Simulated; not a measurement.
**Collinear magnetic orders of EuZn2P2**

Does EuZn2P2 prefer parallel or opposed moments?

Program: an electronic-structure code. Level of theory: PBE with U = 6 eV on Eu f; plane-wave spin-polarised DFT, collinear, default PAW files, self-consistent single point. Results are calculated unless marked as measured.

**Measured values to reproduce.**

For EuZn2P2, trigonal anti-La2O3 (CaAl2Si2) type (Sn-flux-grown single crystal), “Dipolar Magnetic Interactions and A-type Antiferromagnetic Order in the Zintl Phase Insulator EuZn2P2” (2022, arxiv:2203.12739) gives, by magnetisation versus field: moment (saturation moment per Eu, both field directions) 7 μB [saturation moment in the field-polarised state, not the zero-field ordered moment].

In doubt: couplings from runs with rigid moments are approximate, which bears on exchange couplings and what follows from them.

## (1) Starting point

It takes space group P-3m1 (No. 164, trigonal). Conventional cell: a = 4.064 Å, b = 4.064 Å, c = 6.911 Å, α = 90.00°, β = 90.00°, γ = 120.00°. Eu has 6 P at 3.00 Å nearest. Nearest to Zn lie 4 P at 2.44 to 2.51 Å. P has 4 Zn at 2.44 to 2.51 Å and 3 Eu at 3.00 Å nearest. Farther neighbours are not listed.

## (2) Start 1: ferro +

The first start has every moment pointing the same way.

input.yaml reads:

```yaml
crystal:
  lattice:
    - [4.0641881185, 0.0, 0.0]
    - [-2.0320940593, 3.5196901564, 0.0]
    - [0.0, 0.0, 6.91072704]
  atoms:
    - { symbol: Eu, position: [0.0, 0.0, 0.0], spin: 7.0 }
    - { symbol: Zn, position: [0.66666667, 0.33333333, 0.36594143] }
    - { symbol: Zn, position: [0.33333333, 0.66666667, 0.63405857] }
    - { symbol: P, position: [0.66666667, 0.33333333, 0.72976618] }
    - { symbol: P, position: [0.33333333, 0.66666667, 0.27023382] }
magnetization:
  spin_polarized: true
kpoints:
  mp_grid: { grid: [12, 12, 8] }
hamiltonian:
  xc: pbe
  hubbard: { sites: [{ species: Eu, l: f, u_eff: 6.0 }] }
scf:
  occupations: { method: fermi_dirac, width: 0.1 }
checkpoint:
  write: ground.run
  compress: false
  write_wavefunctions: false
  write_every: 100000
```

Launch:

```sh
$ dft run input.yaml --threads 4 --pin off --max-ram 8192MiB --backend cpu --events-out ev --progress --plain --runs-dir out
```

Numbers of over 12 decimals in the logs are rounded to 6 here.

What it wrote:

```text
Eu: projections on atomic orbitals take those of the free atom [Kr 4d10] 4f7 5s2 5p6 5d0 6s2, of charge +0.00 (hamiltonian.pseudopotentials.projection_atoms); the dataset's partial waves leave at most 1.0e-3 of an orbital's norm unspanned inside its sphere
Zn: projections on atomic orbitals take those of the free atom [Ar] 3d10 4s2, of charge +0.00 (hamiltonian.pseudopotentials.projection_atoms); the dataset's partial waves leave at most 6.8e-7 of an orbital's norm unspanned inside its sphere
P: projections on atomic orbitals take those of the free atom [Ne] 3s2 3p3, of charge +0.00 (hamiltonian.pseudopotentials.projection_atoms); the dataset's partial waves leave at most 1.0e-7 of an orbital's norm unspanned inside its sphere
Engine: dft, aarch64-unknown-linux-gnu
Pseudopotentials: kind: paw
Pseudopotential: Eu, paw, valence charge 17, recommended cutoff 420 eV (normal), Eu.paw
Pseudopotential: Zn, paw, valence charge 12, recommended cutoff 420 eV (normal), Zn.paw
Pseudopotential: P, paw, valence charge 5, recommended cutoff 420 eV (normal), P.paw
Functional definition: PBE
  parameter kappa = 0.804
  parameter beta = 0.066725
  exchange = pbe_x(kappa = kappa, mu = beta*pi^2/3)
  correlation = pbe_c(beta = beta)
Crystal: 5 atoms, lattice volume = 98.856 Å³
Basis set: ecut = 420 eV, 1955 PW (Γ)
Bands: 39, of which v1, the nominal top of the filled ones, is band 26 counted from 1 (25 counted from 0)
Symmetry: 12 space group operations
Space group: P-3m1 (ITA 164), of the structure as read, at distance tolerance 4.6e-5 Å
Magnetic group: BNS 164.85 (UNI 1315), of the structure as read, at distance tolerance 4.6e-5 Å
k-points: 131 of 1152
Non-local potential: Eu, projectors of the file, l = 0: 3, l = 1: 2, l = 2: 2, l = 3: 3
Non-local potential: Zn, projectors of the file, l = 0: 2, l = 1: 2, l = 2: 3, l = 3: 1
Non-local potential: P, projectors of the file, l = 0: 2, l = 1: 2, l = 2: 2
PAW form: soft (Blöchl's): semilocal exchange-correlation on the pseudo side does not see the compensation charge
PAW one-centre angular grid: Eu, 590 points (default); XC on 64 Gauss nodes
PAW one-centre angular grid: Zn, 590 points (default); XC on 64 Gauss nodes
PAW one-centre angular grid: P, 110 points (default); XC on 64 Gauss nodes
Initial density: superposition of atomic densities (chi_scale 0.1, normalization cell, long waves kept (reshape's long-wave potential 0.15 eV rms))
Initial wavefunctions: pseudopotential atomic-orbital guess
Functional: x = pbe(κ = 0.804, μ = 0.219515), c = pbe(β = 0.066725)
SCF iter   1: F=—  HF=-16918.060089 eV  |F-HF|=—  |Δ(HF+E_count)|=         —  Δρ=3.72e-2 (↑3.72e-2 ↓2.62e-2)  dr2=2.72e0  dr2_m=4.58e-1  M=6.996 μB ∫|m|=7.081 μB  β_m=0.30  ethr=3.10e-3  ⟨swp⟩=6.7  Hψ=50794  notcnv=0  defer=89
preconditioner: auto → Kerker (q_TF=auto, 2.443 Å⁻¹)  [metal: Δε(μ)=0.080 eV  Ē_g=11.964 eV  σ=0.100 eV  W_gap=0.20  n_scr=22 (ndim 8)  ℏωp=26.1 eV  f_vac=0.000  D(μ)=0.20/eV (n_scr^D=0)]
spin=Collinear: Kerker preconditioning applied to the charge; magnetization (m = ρ↑ − ρ↓) channel mixes plain (no charge-response kernel on spin).
SCF iter   2: F=—  HF=-16918.314166 eV  |F-HF|=—  |Δ(HF+E_count)|=   2.54e-1  Δρ=2.46e-2 (↑2.46e-2 ↓1.86e-2)  dr2=1.38e0  dr2_m=2.07e-1  M=6.998 μB ∫|m|=7.108 μB  β_m=0.53  ethr=3.10e-3  ⟨swp⟩=2.7  Hψ=16997  notcnv=0  defer=2
preconditioner: auto → Resta (q_TF=auto, 2.443 Å⁻¹)  ε∞=5.6  [insulator: Δε(μ)=0.487 eV  Ē_g=12.193 eV  σ=0.100 eV  W_gap=0.62  n_scr=22 (ndim 8)  ℏωp=26.1 eV  f_vac=0.000  D(μ)=0.11/eV (n_scr^D=0)  ε∞_Penn≈5.6]
spin=Collinear: Resta preconditioning applied to the charge; magnetization (m = ρ↑ − ρ↓) channel mixes plain (no charge-response kernel on spin).
SCF iter   3: F=—  HF=-16919.179471 eV  |F-HF|=—  |Δ(HF+E_count)|=   8.65e-1  Δρ=1.18e-2 (↑1.18e-2 ↓5.68e-3)  dr2=3.18e-1  dr2_m=2.45e-2  M=7.000 μB ∫|m|=7.181 μB  β_m=0.60  ethr=2.70e-3  ⟨swp⟩=3.1  Hψ=25218  notcnv=0  defer=1
SCF iter   4: F=—  HF=-16919.295950 eV  |F-HF|=—  |Δ(HF+E_count)|=   1.16e-1  Δρ=2.76e-3 (↑2.72e-3 ↓2.76e-3)  dr2=2.34e-2  dr2_m=1.34e-3  M=7.000 μB ∫|m|=7.193 μB  β_m=0.64  ethr=6.24e-4  ⟨swp⟩=3.9  Hψ=28493  notcnv=0  defer=4
SCF iter   5: F=—  HF=-16919.301303 eV  |F-HF|=—  |Δ(HF+E_count)|=   5.35e-3  Δρ=1.73e-3 (↑1.73e-3 ↓1.22e-3)  dr2=6.10e-3  dr2_m=4.48e-4  M=7.000 μB ∫|m|=7.181 μB  β_m=0.68  ethr=4.60e-5  ⟨swp⟩=2.2  Hψ=19984  notcnv=0  defer=1
SCF iter   6: F=—  HF=-16919.304605 eV  |F-HF|=—  |Δ(HF+E_count)|=   3.30e-3  Δρ=1.05e-3 (↑1.05e-3 ↓8.37e-4)  dr2=3.23e-3  dr2_m=1.01e-4  M=7.000 μB ∫|m|=7.177 μB  β_m=0.79  ethr=1.20e-5  ⟨swp⟩=2.1  Hψ=17622  notcnv=0
SCF iter   7: F=—  HF=-16919.305888 eV  |F-HF|=—  |Δ(HF+E_count)|=   1.28e-3  Δρ=2.30e-4 (↑2.30e-4 ↓1.63e-4)  dr2=2.07e-4  dr2_m=5.63e-6  M=7.000 μB ∫|m|=7.178 μB  β_m=0.90  ethr=6.34e-6  ⟨swp⟩=2.3  Hψ=17445  notcnv=0
SCF iter   8: F=—  HF=-16919.306019 eV  |F-HF|=—  |Δ(HF+E_count)|=   1.31e-4  Δρ=1.33e-4 (↑1.33e-4 ↓5.23e-5)  dr2=3.15e-5  dr2_m=2.58e-6  M=7.000 μB ∫|m|=7.180 μB  β_m=0.95  ethr=4.06e-7  ⟨swp⟩=2.0  Hψ=17270  notcnv=0
Initial density: handed on by an earlier stage of this run
iter 1 solved again at ethr=7.17e-8 eV; its pass at ethr=1.96e-6 eV (dr2=3.66e-5 eV) is discarded
SCF iter   1: F=—  HF=-16919.306033 eV  |F-HF|=—  |Δ(HF+E_count)|=         —  Δρ=6.50e-5 (↑6.50e-5 ↓5.25e-5)  dr2=1.71e-5  dr2_m=1.24e-7  M=7.000 μB ∫|m|=7.179 μB  ethr=7.17e-8  ⟨swp⟩=2.1  Hψ=88430  notcnv=0
iteration 1: the SCF starts in the orbital order of the open f shells that the search before it chose, by its bands or by converging an SCF in each of two, with that order's moments; no other order was found more than 0.2 meV higher (one found slightly lower counts as degenerate)
preconditioner: auto → Kerker (q_TF=auto, 2.443 Å⁻¹)  [metal: Δε(μ)=0.228 eV  Ē_g=12.495 eV  σ=0.100 eV  W_gap=0.48  n_scr=22 (ndim 8)  ℏωp=26.1 eV  f_vac=0.011  D(μ)=0.07/eV (n_scr^D=0)]
spin=Collinear: Kerker preconditioning applied to the charge; magnetization (m = ρ↑ − ρ↓) channel mixes plain (no charge-response kernel on spin).
SCF iter   2: F=—  HF=-16919.306063 eV  |F-HF|=—  |Δ(HF+E_count)|=   2.94e-5  Δρ=8.80e-5 (↑8.80e-5 ↓3.23e-5)  dr2=3.71e-5  dr2_m=1.28e-6  M=7.000 μB ∫|m|=7.179 μB  β_m=0.30  ethr=3.36e-8  ⟨swp⟩=2.0  Hψ=16722  notcnv=0
SCF iter   3: F=—  HF=-16919.306058 eV  |F-HF|=—  |Δ(HF+E_count)|=   4.51e-6  Δρ=3.10e-5 (↑3.10e-5 ↓2.42e-5)  dr2=1.79e-5  dr2_m=5.46e-8  M=7.000 μB ∫|m|=7.179 μB  β_m=0.37  ethr=3.36e-8  ⟨swp⟩=1.5  Hψ=11388  notcnv=0
SCF iter   4: F=—  HF=-16919.306056 eV  |F-HF|=—  |Δ(HF+E_count)|=   1.96e-6  Δρ=1.53e-5 (↑1.43e-5 ↓1.53e-5)  dr2=7.33e-6  dr2_m=2.06e-9  M=7.000 μB ∫|m|=7.179 μB  β_m=0.54  ethr=3.36e-8  ⟨swp⟩=1.0  Hψ=10222  notcnv=0
SCF iter   5: F=—  HF=-16919.306055 eV  |F-HF|=—  |Δ(HF+E_count)|=   1.28e-6  Δρ=6.91e-6 (↑6.91e-6 ↓5.32e-6)  dr2=2.93e-7  dr2_m=5.23e-9  M=7.000 μB ∫|m|=7.180 μB  β_m=0.77  ethr=1.44e-8  ⟨swp⟩=1.8  Hψ=11226  notcnv=0
SCF iter   6: F=-16919.306055 eV  HF=-16919.306055 eV  |F-HF|=2.11e-8  |Δ(HF+E_count)|=   4.07e-8  Δρ=2.11e-6 (↑2.11e-6 ↓2.04e-6)  dr2=2.82e-8  dr2_m=4.08e-10  M=7.000 μB ∫|m|=7.180 μB  ethr=1.96e-10  ⟨swp⟩=3.9  Hψ=42472  notcnv=0
SCF 1 converged in 6 iterations: F = -16919.306055 eV  dr2 = 2.82e-8
  greatest PAW one-centre occupation: 1.000 electrons in one spin orbital (limit 2), on the Eu atom at site 0 (counted from 0), in its partial waves of l = 0
SCF converged after 14 iterations (8 of them in the search for the orbital order of the open f shells)
Magnetization: 6.9999 μB (29.0000 up, 22.0000 down)
Absolute magnetization: 7.1812 μB (∫|ρ↑−ρ↓|, with the PAW one-centre terms)
Spin contamination: 0.0163 ħ² per cell (⟨S²⟩ above its minimum at these occupations)
Per-site moments (μB) at R_I (Å): [(6.857186, 1.237051), (-0.00430902, 1.005632), (-0.00430902, 1.005632), (-0.028874, 1.005632), (-0.028874, 1.005632)]
Free energy (F): -16919.306055 eV
Harris-Foulkes:  -16919.306055 eV  (|F-HF|=2.11e-8)
Internal energy: -16919.302865 eV  (E = F + TS)
E sigma→0 (E₀):  -16919.304460 eV
Entropy (-TS):   -0.003190 eV (-0.638 meV/atom)
Fermi energy:    10.120651 eV
--- Per-component energies (eV) ---
  E_band       = 85.770644
  E_kinetic    = 756.819372
  E_local      = -5631.284586  (includes V_loc(G=0)·N_el)
  E_nonlocal   = 1769.819714
  E_hartree    = 2335.780671
  E_xc         = -577.141520
  E_vxc        = -431.761048  (∫ρ·V_xc dr)
  E_hubbard    = 0.168190  (on-site DFT+U / exact-exchange correction)
  E_vhub       = -20.589562  (the Hubbard potential's part of the band-sum identity)
  E_paw        = -11181.580603  (= ΣΔE_a)
  E_vpaw       = -1028.789385  (= ΣTr[D̂ρ^β])
  E_aug_tail   = -0.000734  (compensation charges beyond the density's cutoff)
  E_ewald      = -4391.883370
  E_smearing   = -0.003190  (= −TS)
  E_closure    = -0.000000  (closes the sum)
  Σ components = -16919.306055   (vs F -16919.306055, Δ=0.00e0)
--- Band table (eV; the first three rows and the last of 262) ---
  k-point 0 ↑: bands = [... 22 lower, 8.1539, 8.2549, 8.2739, 8.2739, 10.0171, 10.0764, 10.0764, 10.8955, ... 9 higher]
  k-point 1 ↑: bands = [... 22 lower, 8.1541, 8.2549, 8.3380, 8.3380, 9.6222, 9.9700, 9.9700, 10.7305, ... 9 higher]
  k-point 2 ↑: bands = [... 22 lower, 8.1556, 8.2549, 8.4927, 8.4927, 8.9687, 9.7183, 9.7183, 10.6220, ... 9 higher]
  k-point 130 ↓: bands = [... 22 lower, 12.2406, 12.2406, 14.5879, 14.6563, 14.6563, 14.6619, 16.5429, 16.5429, ... 9 higher]
Occupation matrices written to <dir>
```

Wall time 31 s (4 threads of Arm Neoverse V2, shared host); peak memory 1.1 GiB; 1.9 min of CPU time.

Site moment by atom:

```csv
atom,site moment (μB)
Eu1,6.86
Zn2,0.00
Zn3,0.00
P4,-0.03
P5,-0.03
```

The run ends ferromagnetic, with moments up to 6.86 μB.

## (3) Start 2: antiferro q=(0,1/2,0) +−

Wavevectors q are in fractions of the reciprocal vectors of the first cell as typed.

Now an order with opposed moments, at the same cutoff and smearing.

This order needs a doubled cell of 10 atoms.

input.yaml, the sections that differ from step 2:

```yaml
crystal:
  lattice:
    - [4.0641881185, 0.0, 0.0]
    - [-4.0641881186, 7.0393803128, 0.0]
    - [0.0, 0.0, 6.91072704]
  atoms:
    - { symbol: Eu, position: [0.0, 0.0, 0.0], spin: 7.0 }
    - { symbol: Eu, position: [0.0, 0.5, 0.0], spin: -7.0 }
    - { symbol: Zn, position: [0.66666667, 0.166666665, 0.36594143] }
    - { symbol: Zn, position: [0.66666667, 0.666666665, 0.36594143] }
    - { symbol: Zn, position: [0.33333333, 0.333333335, 0.63405857] }
    - { symbol: Zn, position: [0.33333333, 0.833333335, 0.63405857] }
    - { symbol: P, position: [0.66666667, 0.166666665, 0.72976618] }
    - { symbol: P, position: [0.66666667, 0.666666665, 0.72976618] }
    - { symbol: P, position: [0.33333333, 0.333333335, 0.27023382] }
    - { symbol: P, position: [0.33333333, 0.833333335, 0.27023382] }
kpoints:
  mp_grid: { grid: [12, 6, 8] }
output:
  write_density: true
  write_potential: true
  elf: true
  volumetric_format: npy
# magnetization, hamiltonian, scf, checkpoint: as in step 2
```

What it wrote:

```text
[...]
Crystal: 10 atoms, lattice volume = 197.712 Å³
Basis set: ecut = 420 eV, 3889 PW (Γ)
Bands: 73, of which v1, the nominal top of the filled ones, is band 51 counted from 1 (50 counted from 0)
Symmetry: 4 space group operations
[...]
k-points: 176 of 576
[...]
Starting magnetic order: antiferromagnet; a translation exchanges its spin sublattices: spin-degenerate at every k-point
[...]
SCF iter   1: F=—  HF=-33836.035572 eV  |F-HF|=—  |Δ(HF+E_count)|=         —  Δρ=3.25e-2 (↑3.25e-2 ↓3.25e-2)  dr2=5.48e0  dr2_m=9.29e-1  M=0.000 μB ∫|m|=13.937 μB  β_m=0.30  ethr=3.10e-3  ⟨swp⟩=6.8  Hψ=123888  notcnv=0  defer=210
[...]
SCF iter   7: F=-33838.600244 eV  HF=-33838.600244 eV  |F-HF|=1.07e-8  |Δ(HF+E_count)|=   5.17e-8  Δρ=2.45e-6 (↑2.45e-6 ↓1.55e-6)  dr2=1.63e-8  dr2_m=3.46e-9  M=-0.000 μB ∫|m|=14.228 μB  ethr=8.78e-11  ⟨swp⟩=6.7  Hψ=108495  notcnv=0
SCF 1 converged in 7 iterations: F = -33838.600244 eV  dr2 = 1.63e-8
[...]
SCF converged after 16 iterations (9 of them in the search for the orbital order of the open f shells)
Magnetization: -0.0000 μB (51.0000 up, 51.0000 down)
Absolute magnetization: 14.2323 μB (∫|ρ↑−ρ↓|, with the PAW one-centre terms)
[...]
Per-site moments (μB) at R_I (Å): [(6.854540, 1.237051), (-6.854544, 1.237051), (0.00160578, 1.005632), (-0.00160557, 1.005632), (-0.00160557, 1.005632), (0.00160578, 1.005632), (-0.00594627, 1.005632), (0.00594677, 1.005632), (0.00594677, 1.005632), (-0.00594627, 1.005632)]
Free energy (F): -33838.600244 eV
[...]
Internal energy: -33838.595791 eV  (E = F + TS)
E sigma→0 (E₀):  -33838.598017 eV
Entropy (-TS):   -0.004453 eV (-0.445 meV/atom)
Fermi energy:    10.124518 eV
[...]
--- Band table (eV; the first three rows and the last of 352) ---
  k-point 0 ↑: bands = [... 47 lower, 8.3497, 9.9078, 9.9119, 9.9142, 10.4136, 10.7708, 11.3250, 11.8539, ... 18 higher]
  k-point 1 ↑: bands = [... 47 lower, 8.4781, 9.5359, 9.8147, 9.8200, 10.4504, 10.7086, 11.7576, 11.9108, ... 18 higher]
  k-point 2 ↑: bands = [... 47 lower, 8.6975, 8.9005, 9.5855, 9.5894, 10.5266, 10.6553, 11.9642, 12.3866, ... 18 higher]
  k-point 175 ↓: bands = [... 47 lower, 8.2809, 8.3090, 8.3347, 8.7496, 11.5919, 11.7583, 11.9906, 12.0388, ... 18 higher]
Occupation matrices written to <dir>
```

Elapsed: 4 min, on 4 threads; peak memory 3.7 GiB; 16 min of CPU time.

Site moment by atom:

```csv
atom,site moment (μB)
Eu1,6.85
Eu2,-6.85
Zn3,0.00
Zn4,0.00
Zn5,0.00
Zn6,0.00
P7,-0.01
P8,0.01
P9,0.01
P10,-0.01
```

The run ends antiferromagnetic, with moments up to 6.85 μB, 1.19 meV an atom above the first run in free energy.

## (4) Energies of the orders

Lowest of the starts tried; no proof of the ground state. Ranking, by row:

```csv
typed order,final state,order kept,energy over the lowest (meV an atom),energy (meV a magnetic atom),largest moment (μB),net moment (μB a cell),atoms
ferro +,ferromagnetic,yes,0,0,6.857,7,5
"antiferro q=(0,1/2,0) +-",antiferromagnetic,yes,1.187,5.933,6.855,0,10
```

## (5) Outcome

```
lowest state found                : ferromagnetic (typed ferro +)
largest site moment in that state : 6.86 μB
net moment a cell in that state   : 7 μB
next state                        : antiferromagnetic, 5.93 meV a magnetic atom higher
```

What this shows: Of the runs that finished, the ferromagnetic state from the start «ferro +» lies lowest, with moments up to 6.86 μB, 5.9 meV a magnetic atom below the next, an antiferromagnetic state. The moments on Eu change by no more than 1 % between the orders, so they keep their size. A coupling run on the lowest state with moments reads a negative rotation (-0.077 meV a cell at q = (0.00, 0.00, -0.50) of its cell, a point of a coarse mesh), so another order, collinear or not, may lie lower; for orders in the ranking the self-consistent energies outweigh this reading.

What this leaves open: Only 2 distinct end states were reached, which is no proof of the ground state: further patterns and wavevectors are not in the ranking. Computed site moments are spin alone, and a bulk measurement is set against the net moment of the parallel state; measured ones hold the orbital part as well. The cell is a computed entry of a database, at its computed volume; whether it is the phase that this substance takes at low temperature was not checked, so the results belong to this structure alone. The 4f shell is half filled, so it carries no orbital moment to first order.

Calculation against experiment:

```
                                     quantity  measured  PBE with U = 6 eV on Eu f
moment (net of the parallel state, a Eu) (μB)         7              7.00 (-0.0 %)
```

Measured values from arxiv:2203.12739 (2022).

How well it matches: The moment matches within 0.05 %. No cell relaxation is part of this session.

[Logs and program files are shortened in this print: banners, set-up blocks, solver, clock and traceback lines can be left out without a mark of their own.]

[Logs are printed without paths, hosts, clocks, repeated set-up lines and the standing remarks that a program may print on its own settings, such as how far it seeks lower states.]

[Hosts, paths, dates, database ids (printed as entryN), source tags and the programs' standing remarks are cut or masked in the printed files.]

[Where a cell is said to come from a database of computed structures, the database is the Materials Project.]
